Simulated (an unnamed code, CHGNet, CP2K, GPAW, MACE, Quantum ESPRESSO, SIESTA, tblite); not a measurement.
## SIESTA on void in ZrH (64 atoms): settings against a plane-wave reference

Wanted: SIESTA inputs and outputs for void in ZrH (64 atoms), checked against a plane-wave reference.

Program: SIESTA 5.4.2. Level of theory: the method is named at each step. Results are calculated unless marked as measured.

## 1. Starting point

The cell holds 64 atoms: 32 Zr and 32 H. Its edges and angles: a = 9.728 Å, b = 9.728 Å, c = 9.896 Å, α = 90.0°, β = 90.0°, γ = 90.0°. It derives from ZrH (P4_2/mmc (measured, COD)), repeated 3×3×2. P4_2/mmc (COD entry) ZrH (cell 3.243, 3.243, 4.948, 90, 90, 90), 3 x 3 x 2 conventional cells, the 4 Zr, 4 H nearest the centre removed; not relaxed, displaced by a Gaussian of 0.02 Å. Then every atom was moved at random, 0.03 Å r.m.s. a Cartesian component (hydrogen 0.6 of that). Nearest the centre at fractional (0.547, 0.545, 0.519): H55 at 2.75 Å, H41 at 2.82 Å, Zr62 at 3.01 Å, Zr37 at 3.10 Å, H39 at 3.12 Å, H35 at 3.23 Å, Zr43 at 3.41 Å, Zr34 at 3.50 Å.

The yardstick, on the same geometry:

```
method                 : Kohn-Sham DFT, PBE, PAW, plane waves (unnamed code); cutoff 420 eV, Γ point, fermi-dirac smearing of 0.05 eV; PAW set soft_2
r.m.s. force component : 0.3873 eV/Å
longest force          : 1.803 eV/Å
pressure               : -1.421 GPa
SCF cycles             : 10
time                   : 12 s on 4 threads of Arm Neoverse V1, shared host
CPU time               : 42 s
```

## 2. PBE, DZP, shift 0.01 Ry, mesh 300 Ry

Method: Kohn-Sham DFT, PBE, PseudoDojo 0.4.1 norm-conserving pseudopotentials (converted to PSML), numerical atomic orbitals (DZP), diagonalisation.

The .psml files are PseudoDojo norm-conserving potentials that we converted to this format, checked against plane waves on the same files for H, C, O, Si, Ge and Ca alone.

File input.fdf:

```
SystemLabel cell
NumberOfAtoms 64
NumberOfSpecies 2
%block ChemicalSpeciesLabel
  1 40 Zr
  2 1 H
%endblock ChemicalSpeciesLabel
LatticeConstant 1.0 Ang
%block LatticeVectors
  9.72840 0.00000 0.00000
  0.00000 9.72840 0.00000
  0.00000 0.00000 9.89600
%endblock LatticeVectors
PAO.BasisSize DZP
PAO.EnergyShift 0.01 Ry
XC.Functional GGA
XC.Authors PBE
MeshCutoff 300 Ry
%block kgrid_Monkhorst_Pack
  1 0 0 0.0
  0 1 0 0.0
  0 0 1 0.0
%endblock kgrid_Monkhorst_Pack
SolutionMethod diagon
OccupationFunction FD
ElectronicTemperature 580 K
SCF.Mixer.Method Pulay
SCF.Mixer.Weight 0.05
SCF.Mixer.History 8
SCF.Mix Hamiltonian
MaxSCFIterations 300
SCF.DM.Tolerance 1e-04
SCF.H.Tolerance 1.0e-3 eV
WriteForces T
Write.HirshfeldPop T
Write.VoronoiPop T
Write.DM F
Write.H F
XML.Write F
AtomicCoordinatesFormat Fractional
%block AtomicCoordinatesAndAtomicSpecies
  0.00108 0.15860 0.00074 1
  0.17021 0.00510 0.24977 1
  0.99916 0.99909 0.37764 2
  0.99966 0.00076 0.12661 2
  0.99849 0.16690 0.50167 1
  0.16191 0.00276 0.75132 1
  0.99897 0.00077 0.87361 2
  0.00169 0.99550 0.63110 2
  0.00543 0.50204 0.99918 1
  0.16140 0.33852 0.25361 1
  0.00109 0.33703 0.37279 2
  0.99639 0.32815 0.12715 2
  0.99834 0.50059 0.50007 1
  0.16271 0.33215 0.74604 1
  0.00238 0.34140 0.87369 2
  0.00126 0.33221 0.62571 2
  0.00164 0.83671 0.99855 1
  0.16307 0.66889 0.25249 1
  0.99460 0.66690 0.37675 2
  0.99960 0.66556 0.12246 2
  0.99143 0.83527 0.50393 1
  0.16475 0.66612 0.75356 1
  0.00120 0.66982 0.87090 2
  0.00069 0.66867 0.62542 2
  0.33163 0.16848 0.99708 1
  0.50613 0.00026 0.25051 1
  0.33254 0.00051 0.37512 2
  0.33317 0.99879 0.12567 2
  0.33168 0.17229 0.49938 1
  0.50210 0.00208 0.75020 1
  0.33097 0.99883 0.87743 2
  0.33578 0.00158 0.62070 2
  0.33467 0.49461 0.99836 1
  0.49255 0.32778 0.24226 1
  0.33391 0.33420 0.37928 2
  0.32968 0.33079 0.11797 2
  0.49593 0.33726 0.75046 1
  0.33088 0.33089 0.87715 2
  0.33203 0.33270 0.62229 2
  0.33379 0.83069 0.00053 1
  0.33119 0.66825 0.37219 2
  0.33261 0.66855 0.13026 2
  0.33637 0.82510 0.50069 1
  0.33363 0.66020 0.87646 2
  0.66372 0.16256 0.00141 1
  0.82256 0.00087 0.25132 1
  0.67248 0.99610 0.37873 2
  0.66338 0.99943 0.12387 2
  0.67067 0.16682 0.50126 1
  0.83192 0.00451 0.75078 1
  0.66438 0.99676 0.87343 2
  0.67135 0.00058 0.62317 2
  0.67419 0.49634 0.99720 1
  0.83497 0.33357 0.25340 1
  0.66699 0.33553 0.37326 2
  0.65989 0.33040 0.12601 2
[... 4 atom lines left out ...]
  0.66415 0.66810 0.12273 2
  0.66868 0.82994 0.51012 1
  0.82648 0.67469 0.75467 1
  0.67124 0.66921 0.87658 2
%endblock AtomicCoordinatesAndAtomicSpecies
```

Launch:

```bash
$ OMP_NUM_THREADS=1 mpirun -np 2 siesta < input.fdf > output.txt
```

What it wrote:

```text
Version         : 5.4.2
reinit: System Name:
reinit: System Label: cell
initatom: Reading input for the pseudopotentials and atomic orbitals ----------
Species number:   1 Atomic number:   40 Label: Zr
Species number:   2 Atomic number:    1 Label: H
Ground state valence configuration (from tables):   5s02  5p00  4d02  4f00
Ground state valence configuration (from tables):   1s01  2p00  3d00  4f00
---- Processing specs for species: Zr
GGA--PBE XC_GGA_X_PBE--XC_GGA_C_PBE pb
Semicore shell(s) with  8 electrons included in the valence for Zr
---- Processing specs for species: H
GGA--PBE XC_GGA_X_PBE--XC_GGA_C_PBE pb
Semicore shell(s): 4s 4p
Fallback to non-perturbative polarization scheme for Zr
Please see the manual if this is not desired in principle
Zr pseudopotential only contains V_ls up to l=2 -- lmxkb reset.
H pseudopotential only contains V_ls up to l=1 -- lmxkb reset.
Using PAO.SplitTailNorm
%block ChemicalSpeciesLabel
    1   40 Zr                      # Species index, atomic number, species label
    2    1 H                       # Species index, atomic number, species label
%endblock ChemicalSpeciesLabel
%block PAO.Basis                 # Define Basis set
Zr                    5                    # Species label, number of l-shells
 n=4   0   1                         # n, l, Nzeta
   3.170
   1.000
 n=5   0   2                         # n, l, Nzeta
   7.890      5.955
   1.000      1.000
 n=4   1   1                         # n, l, Nzeta
   3.633
   1.000
 n=5   1   1                         # n, l, Nzeta
   7.890
   1.000
 n=4   2   2                         # n, l, Nzeta
   6.204      4.343
   1.000      1.000
H                     1                    # Species label, number of l-shells
 n=1   0   2 P   1                   # n, l, Nzeta, Polarization, NzetaPol
   5.233      3.529
   1.000      1.000
%endblock PAO.Basis
coor:   Atomic-coordinates input format  =     Fractional
siesta: System type = bulk
initatomlists: Number of atoms, orbitals, and projectors:     64   768   736
siesta: ******************** Simulation parameters ****************************
Total number of electrons:   416.000000
Total ionic charge:   416.000000
 Kpoints in:            1 . Kpoints trimmed:            1
siesta: k-grid: Number of k-points = 1
siesta: k-points from Monkhorst-Pack grid
siesta: k-cutoff (effective) =     4.864 Ang
siesta: k-point supercell and displacements
siesta: k-grid:     1     0     0      0.000
siesta: k-grid:     0     1     0      0.000
siesta: k-grid:     0     0     1      0.000
                     ====================================
                        Single-point calculation
                     ====================================
outcell: Unit cell vectors (Ang):
        9.728400    0.000000    0.000000
        0.000000    9.728400    0.000000
        0.000000    0.000000    9.896000
outcell: Cell vector modules (Ang)   :    9.728400    9.728400    9.896000
outcell: Cell angles (23,13,12) (deg):     90.0000     90.0000     90.0000
outcell: Cell volume (Ang**3)        :    936.5749
Gamma-point calculation with interaction between periodic images
Gamma-point calculation with interaction between periodic images
Some features might not work optimally:
Some features might not work optimally:
e.g. DM initialization from atomic data
e.g. DM initialization from atomic data
new_DM -- step:     1
Initializing Density Matrix...
Attempting to read DM from file... Failed...
DM filled with atomic data:
InitMesh: MESH = 108 x 108 x 108 = 1259712
InitMesh: Mesh cutoff (required, used) =   300.000   329.178 Ry
stepf: Fermi-Dirac step function
        iscf     Eharris(eV)        E_KS(eV)     FreeEng(eV)     dDmax    Ef(eV) dHmax(eV)
   scf:    1   -44332.212810   -44542.773210   -44542.998639  1.679250 -4.550787 12.841967
   scf:    2   -44567.895416   -44558.290213   -44558.499455  0.118965 -4.579080  7.217815
   scf:    3   -44569.767005   -44564.700044   -44564.917650  0.061618 -4.637041  4.252507
   scf:    4   -44576.169490   -44570.757457   -44571.002230  0.048897 -4.732074  3.030376
   scf:    5   -44582.568227   -44577.503034   -44577.820416  0.071575 -4.916869  2.166043
   scf:    6   -44581.000203   -44579.657780   -44579.996314  0.052191 -5.019956  0.901396
[...]
scf:   26   -44580.033181   -44580.033156   -44580.382225  0.000124 -5.064008  0.000329
   scf:   27   -44580.033197   -44580.033177   -44580.382225  0.000105 -5.064039  0.000211
   scf:   28   -44580.033199   -44580.033188   -44580.382225  0.000064 -5.064064  0.000158
SCF Convergence by DM+H criterion
max |DM_out - DM_in|         :     0.0000644429
max |H_out - H_in|      (eV) :     0.0001581192
SCF cycle converged after 28 iterations
Using DM_out to compute the final energy and forces
siesta: E_KS(eV) =           -44580.0332
siesta: E_KS - E_eggbox =    -44580.0332
siesta: Atomic forces (eV/Ang):
     1   -0.196317    1.197466   -0.001059
     2   -0.524824   -0.129778    0.218199
     3   -0.073849    0.045255   -0.265914
     4   -0.093467   -0.166911    0.220136
     5   -0.063173   -0.166109   -0.163284
     6    1.031492   -0.194700   -0.163324
[...]
62    0.375006    0.263955   -0.319943
    63    0.183426   -0.256468   -0.055807
    64   -0.421184   -0.296467    0.120327
----------------------------------------
   Tot    0.003165   -0.007592    0.002408
----------------------------------------
   Max    1.779182
   Res    0.393066    sqrt( Sum f_i^2 / 3N )
----------------------------------------
   Max    1.779182    constrained
Stress tensor Voigt[x,y,z,yz,xz,xy] (kbar):       41.04       37.36       14.59       -0.44        2.89       -0.20
(Free)E + p*V (eV/cell)   -44598.5026
Target enthalpy (eV/cell)   -44580.3822
siesta: Program's energy decomposition (eV):
siesta: Ebs     =    -10896.025790
siesta: Eions   =     68876.080018
siesta: Ena     =     15228.866954
siesta: Ekin    =     13019.753751
siesta: Enl     =      4492.047432
siesta: DEna    =       549.556150
siesta: DUscf   =        24.436739
siesta: Ex      =     -8351.722251
siesta: Ec      =      -666.891946
siesta: Exc     =     -9018.614197
siesta: Eharris =    -44580.033199
siesta: Etot    =    -44580.033188
siesta: FreeEng =    -44580.382225
siesta: Final energy (eV):
siesta:  Band Struct. =  -10896.025790
siesta:       Kinetic =   13019.753751
siesta:       Hartree =    9058.959589
siesta:         Exch. =   -8351.722251
siesta:         Corr. =    -666.891946
siesta:   Exch.-corr. =   -9018.614197
siesta:  Ion-electron =  -34427.351025
siesta:       Ion-ion =  -23212.781306
siesta:         Total =  -44580.033188
siesta:         Fermi =      -5.064064
siesta: Stress tensor (static) (eV/Ang**3):
siesta:     0.025618   -0.000126    0.001802
siesta:    -0.000126    0.023316   -0.000276
siesta:     0.001802   -0.000276    0.009108
siesta: Cell volume =        936.574922 Ang**3
siesta: Pressure (static):
siesta:                Solid            Molecule  Units
siesta:          -0.00021072         -0.00016823  Ry/Bohr**3
siesta:          -0.01934749         -0.01544619  eV/Ang**3
siesta:         -30.99810253        -24.74752620  kBar
    Orbital volume contribution        =          47.714789 eV
    (Free)E + p_basis*V_orbitals       =      -44532.667436 eV
    (Free)Eharris+ p_basis*V_orbitals  =      -44532.667448 eV
Hirshfeld Atomic Populations:
Atom #   charge [q] valence [e]  Species
     1     0.142384   11.857616  Zr
     2     0.144999   11.855001  Zr
     3    -0.141762    1.141762  H
     4    -0.146342    1.146342  H
     5     0.124408   11.875592  Zr
     6     0.135214   11.864786  Zr
     7    -0.149838    1.149838  H
     8    -0.146981    1.146981  H
     9     0.141003   11.858997  Zr
    10     0.154415   11.845585  Zr
    11    -0.153392    1.153392  H
    12    -0.144784    1.144784  H
[...]
--------------------
 Total    -0.000023
Voronoi Atomic Populations:
Atom #   charge [q] valence [e]  Species
[...]
58    -0.278844    1.278844  H
[...]
60     0.246115   11.753885  Zr
    61    -0.228884    1.228884  H
    62     0.204794   11.795206  Zr
    63     0.223255   11.776745  Zr
    64    -0.244791    1.244791  H
--------------------
 Total    -0.000022
```

Banners, paths, timers and routine set-up lines are dropped from the logs unmarked, and long logs keep their key lines alone; longer cuts are marked.

Numbers from this run, and their distance from the reference:

```yaml
r_m_s_force_component: 0.3931 eV/Å
r_m_s_difference_of_force_components: 14.13 meV/Å
longest_difference_of_force_vectors: 67.71 meV/Å
force_difference_over_r_m_s_force: 3.647 %
slope_of_forces_against_the_reference_s: 1.014
correlation_of_force_components: 0.9994
pressure: -3.1 GPa
pressure_difference: -1.678 GPa
```

Length of the force difference by element (eV/Å):

```csv
element,atoms,mean,most
H,32,0.013,0.027
Zr,32,0.028,0.068
```

A closer look about the centre named in the set-up: 12 atoms, nearest first, numbered in the order of the input, with positions taken from that point.

```
atom      x      y      z  distance (Å)  bonds  Hirshfeld charge (e)     Fx     Fy  Fz (eV/Å)
 H55   1.16  -2.04  -1.44          2.75      3                 -0.16  -0.49   0.06       0.05
 H41  -2.10   1.20  -1.45          2.82      2                 -0.18  -0.04   0.03       0.07
Zr62   1.18   2.77  -0.08          3.01      2                  0.15   0.38   0.26      -0.32
Zr37  -0.50  -2.02   2.29          3.10      3                  0.21   0.11  -0.09      -0.29
 H39  -2.09  -2.07   1.03          3.12      3                 -0.16   0.14   0.38       0.20
 H35  -2.08  -2.05  -1.38          3.23      3                 -0.15   0.08   0.40      -0.32
Zr43  -2.05   2.72  -0.18          3.41      3                  0.18  -0.68   0.17      -0.41
Zr34  -0.53  -2.12  -2.74          3.50      4                  0.24   0.52  -0.24       0.85
Zr63   2.72   1.26   2.34          3.80      3                  0.14   0.18  -0.26      -0.06
Zr49   1.20  -3.68  -0.17          3.88      3                  0.13  -0.07   0.56      -0.21
 H64   1.21   1.21   3.54          3.93      3                 -0.16  -0.42  -0.30       0.12
Zr60   2.81   1.15  -2.65          4.03      3                  0.17  -1.25   0.35      -0.81
```

Forces lie 3.6 % from the reference's.

## 3. PBE, SZP, shift 0.01 Ry, mesh 300 Ry

Method: Kohn-Sham DFT, PBE, PseudoDojo 0.4.1 norm-conserving pseudopotentials (converted to PSML), numerical atomic orbitals (SZP), diagonalisation.

input.fdf, as its differences from that of step 2:

```diff
@@ -13,3 +13,3 @@
 %endblock LatticeVectors
-PAO.BasisSize DZP
+PAO.BasisSize SZP
 PAO.EnergyShift 0.01 Ry
```

Launch:

```bash
$ OMP_NUM_THREADS=1 siesta < input.fdf > output.txt
```

What it wrote:

```text
Version         : 5.4.2
reinit: System Name:
reinit: System Label: cell
initatom: Reading input for the pseudopotentials and atomic orbitals ----------
Species number:   1 Atomic number:   40 Label: Zr
Species number:   2 Atomic number:    1 Label: H
Ground state valence configuration (from tables):   5s02  5p00  4d02  4f00
Ground state valence configuration (from tables):   1s01  2p00  3d00  4f00
---- Processing specs for species: Zr
GGA--PBE XC_GGA_X_PBE--XC_GGA_C_PBE pb
Semicore shell(s) with  8 electrons included in the valence for Zr
[... lines left out ...]
stepf: Fermi-Dirac step function
        iscf     Eharris(eV)        E_KS(eV)     FreeEng(eV)     dDmax    Ef(eV) dHmax(eV)
[... lines left out ...]
SCF Convergence by DM+H criterion
[... lines left out ...]
SCF cycle converged after 24 iterations
[... lines left out ...]
   Max    1.763636
[... lines left out ...]
   Max    1.763636    constrained
Stress tensor Voigt[x,y,z,yz,xz,xy] (kbar):       31.68       27.87        3.84       -0.76        3.01       -0.16
[... lines left out ...]
siesta: FreeEng =    -44573.769373
[... lines left out ...]
siesta:  Ion-electron =  -34403.979505
siesta:       Ion-ion =  -23212.781306
siesta:         Total =  -44573.421009
siesta:         Fermi =      -5.055563
siesta: Stress tensor (static) (eV/Ang**3):
siesta:     0.019775   -0.000102    0.001876
siesta:    -0.000102    0.017395   -0.000474
siesta:     0.001876   -0.000474    0.002396
siesta: Cell volume =        936.574922 Ang**3
siesta: Pressure (static):
siesta:                Solid            Molecule  Units
siesta:          -0.00014364         -0.00008635  Ry/Bohr**3
siesta:          -0.01318843         -0.00792864  eV/Ang**3
siesta:         -21.13018879        -12.70307523  kBar
    Orbital volume contribution        =          39.359389 eV
    (Free)E + p_basis*V_orbitals       =      -44534.409984 eV
    (Free)Eharris+ p_basis*V_orbitals  =      -44534.410034 eV
Hirshfeld Atomic Populations:
Atom #   charge [q] valence [e]  Species
     1     0.137656   11.862344  Zr
     2     0.141311   11.858689  Zr
     3    -0.137521    1.137521  H
     4    -0.141679    1.141679  H
     5     0.120690   11.879310  Zr
[...]
7    -0.144817    1.144817  H
[...]
--------------------
 Total    -0.000030
Voronoi Atomic Populations:
Atom #   charge [q] valence [e]  Species
[...]
61    -0.230941    1.230941  H
    62     0.210250   11.789750  Zr
    63     0.222902   11.777098  Zr
    64    -0.247122    1.247122  H
--------------------
 Total    -0.000029
```

Compared with the plane-wave run:

```yaml
r_m_s_force_component: 0.4108 eV/Å
r_m_s_difference_of_force_components: 44.72 meV/Å
longest_difference_of_force_vectors: 233.5 meV/Å
force_difference_over_r_m_s_force: 11.55 %
slope_of_forces_against_the_reference_s: 1.056
correlation_of_force_components: 0.9954
pressure: -2.113 GPa
pressure_difference: -0.6917 GPa
```

This is a coarse setting, run to see what it loses.

Against the first run (3.6 %), the force difference from the reference is 12 %, with 544 basis functions against 768: the smaller basis costs accuracy.

## 4. PBE, DZP, shift 0.01 Ry, mesh 200 Ry

Method: Kohn-Sham DFT, PBE, PseudoDojo 0.4.1 norm-conserving pseudopotentials (converted to PSML), numerical atomic orbitals (DZP), diagonalisation.

input.fdf, as its differences from that of step 3:

```diff
@@ -13,3 +13,3 @@
 %endblock LatticeVectors
-PAO.BasisSize SZP
+PAO.BasisSize DZP
 PAO.EnergyShift 0.01 Ry
@@ -17,3 +17,3 @@
 XC.Authors PBE
-MeshCutoff 300 Ry
+MeshCutoff 200 Ry
 %block kgrid_Monkhorst_Pack
```

What it wrote:

```text
Version         : 5.4.2
reinit: System Name:
reinit: System Label: cell
initatom: Reading input for the pseudopotentials and atomic orbitals ----------
Species number:   1 Atomic number:   40 Label: Zr
Species number:   2 Atomic number:    1 Label: H
Ground state valence configuration (from tables):   5s02  5p00  4d02  4f00
[... lines left out ...]
        iscf     Eharris(eV)        E_KS(eV)     FreeEng(eV)     dDmax    Ef(eV) dHmax(eV)
[... lines left out ...]
SCF Convergence by DM+H criterion
[... lines left out ...]
SCF cycle converged after 28 iterations
[... lines left out ...]
   Max    1.779618
[... lines left out ...]
   Max    1.779618    constrained
Stress tensor Voigt[x,y,z,yz,xz,xy] (kbar):       41.04       37.43       14.60       -0.44        2.90       -0.21
[... lines left out ...]
siesta: FreeEng =    -44580.386832
[... lines left out ...]
siesta:         Fermi =      -5.064079
[... lines left out ...]
siesta:          -0.00021090         -0.00016831  Ry/Bohr**3
siesta:          -0.01936393         -0.01545337  eV/Ang**3
siesta:         -31.02444164        -24.75903117  kBar
    Orbital volume contribution        =          47.714789 eV
    (Free)E + p_basis*V_orbitals       =      -44532.672043 eV
    (Free)Eharris+ p_basis*V_orbitals  =      -44532.672054 eV
Hirshfeld Atomic Populations:
Atom #   charge [q] valence [e]  Species
     1     0.142384   11.857616  Zr
     2     0.145005   11.854995  Zr
     3    -0.141767    1.141767  H
     4    -0.146343    1.146343  H
     5     0.124404   11.875596  Zr
[...]
7    -0.149839    1.149839  H
[...]
--------------------
 Total    -0.000020
Voronoi Atomic Populations:
Atom #   charge [q] valence [e]  Species
[...]
61    -0.228909    1.228909  H
    62     0.205987   11.794013  Zr
    63     0.223172   11.776828  Zr
    64    -0.244614    1.244614  H
--------------------
 Total    -0.000023
```

Numbers from this run, and their distance from the reference:

- r.m.s. force component: 0.3933 eV/Å
- r.m.s. difference of force components: 14.26 meV/Å
- longest difference of force vectors: 63.82 meV/Å
- force difference over r.m.s. force: 3.682 %
- slope of forces against the reference's: 1.015
- correlation of force components: 0.9994
- pressure: -3.102 GPa
- pressure difference: -1.681 GPa
- energy less the same-level run's: -0.072 meV/atom
- r.m.s. force difference from the same-level run: 1.664 meV/Å

Against the first run (3.6 %), the force difference from the reference is 3.7 %: the change moves forces by 1.7 meV/Å r.m.s., so most of the difference comes from elsewhere.

[end of part 1 of 2]

[Also dropped from logs without a mark: logging warnings of Python, and SIESTA's first energy breakdown and zero terms.]

[Logs are printed without paths, hosts, clocks, repeated set-up lines and the standing remarks that a program may print on its own settings, such as how far it seeks lower states.]

[Hosts, paths, dates, database ids (printed as entryN), source tags and the programs' standing remarks are cut or masked in the printed files.]

[In the cut log the line «Semicore shell(s)» belongs to another species than the heading above it.]

[This study's Quantum ESPRESSO runs used version 7.5.]
